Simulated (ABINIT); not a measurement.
Two runs on H6PbCBr3N (Pm).

```xyz
12
Lattice="6.0385 0.0000 0.0000 0.0000 6.0597 0.0000 -0.0077 0.0000 6.1282" Properties=species:S:1:pos:R:3 pbc="T T T"
H     1.3105    5.2241    5.9332
H     1.0720    0.0000    1.2173
H     4.9819    5.1625    0.3776
H     5.2433    0.0000    4.9743
H     4.9819    0.8972    0.3776
H     1.3105    0.8356    5.9332
Pb    2.8662    3.0298    2.9292
C     5.4108    0.0000    6.0578
Br    2.5893    3.0298    5.9612
Br    2.6219    0.0000    3.1420
Br    5.8331    3.0298    2.7009
N     0.8488    0.0000    0.1990
```

The cell and positions are those that the Materials Project relaxed with its own functionals (PBE, PBE+U or r2SCAN), kept fixed. Spin-orbit coupling is left out unless a run names it.

The first (ABINIT, G0W0 on PBEsol, norm-conserving files, 2×2×2 mesh, 165 bands, screening to 89.8 eV, Godby-Needs plasmon pole) moved the gap on the mesh from 2.00 eV to 3.83 eV.

Q: What gap does the second give (ABINIT, evGW0 on PBEsol, norm-conserving files, 2×2×2 mesh, 165 bands, screening to 89.8 eV, Godby-Needs plasmon pole, carried to self-consistency)?

4.09 eV, that is +0.26 eV from the first. Updating the levels in G widens the gap a little.

The 2×2×2 mesh is coarse for this cell, which bears on the long-range parts of exchange and screening.

Where an edge is built on 6p states of lead, bismuth or thallium, scalar-relativistic gaps usually stand too wide, by a few tenths to over one eV.

Wall times in the study that this comes from, which may hold more runs than are used here (ABINIT, PBEsol, H6PbCBr3N, 12 atoms, cutoff 37 Ha), all on 8 MPI ranks of Arm Neoverse V1, shared host:

| run | k-mesh | bands | screening cutoff | frequencies | runs | wall time |
| --- | --- | --- | --- | --- | --- | --- |
| SCF | 4×4×4 | – | – | – | 1 | 3.7 min |
| states at fixed density | 2×2×2 | 181 | – | – | 1 | 2.5 min |
| screening | 2×2×2 | 165 | 3.3 Ha | plasmon pole | 1 | 2.8 min |
| G0W0 self-energy | 2×2×2 | 165 | 3.3 Ha | plasmon pole | 1 | 21 s |
| evGW0 self-energy, one cycle | 2×2×2 | 165 | 3.3 Ha | plasmon pole | 4 | 5.7 to 5.8 min each |

Each time is that of one step. Some steps read the files of earlier runs, which need not all be listed here.

[Paths, hosts, dates, memory and timing lines, banners, echoed tables and standing remarks are left out of the program output.]

[Logs are printed without paths, hosts, clocks, repeated set-up lines and the standing remarks that a program may print on its own settings, such as how far it seeks lower states.]

[Runs of the session that timed out or met a known fault of the program may be left out.]

[Hosts, paths, dates, database ids (printed as entryN), source tags and the programs' standing remarks are cut or masked in the printed files.]

[G0W0 gaps are taken among the corrected bands and points alone; a level outside them can change the order at an edge.]

[Where the unnamed code stands beside ABINIT at settings called matched, ABINIT's density can come from a denser mesh and the files from another edition; pairs whose starting gaps differed by over 0.03 eV were left out, so agreement reads better than it is.]
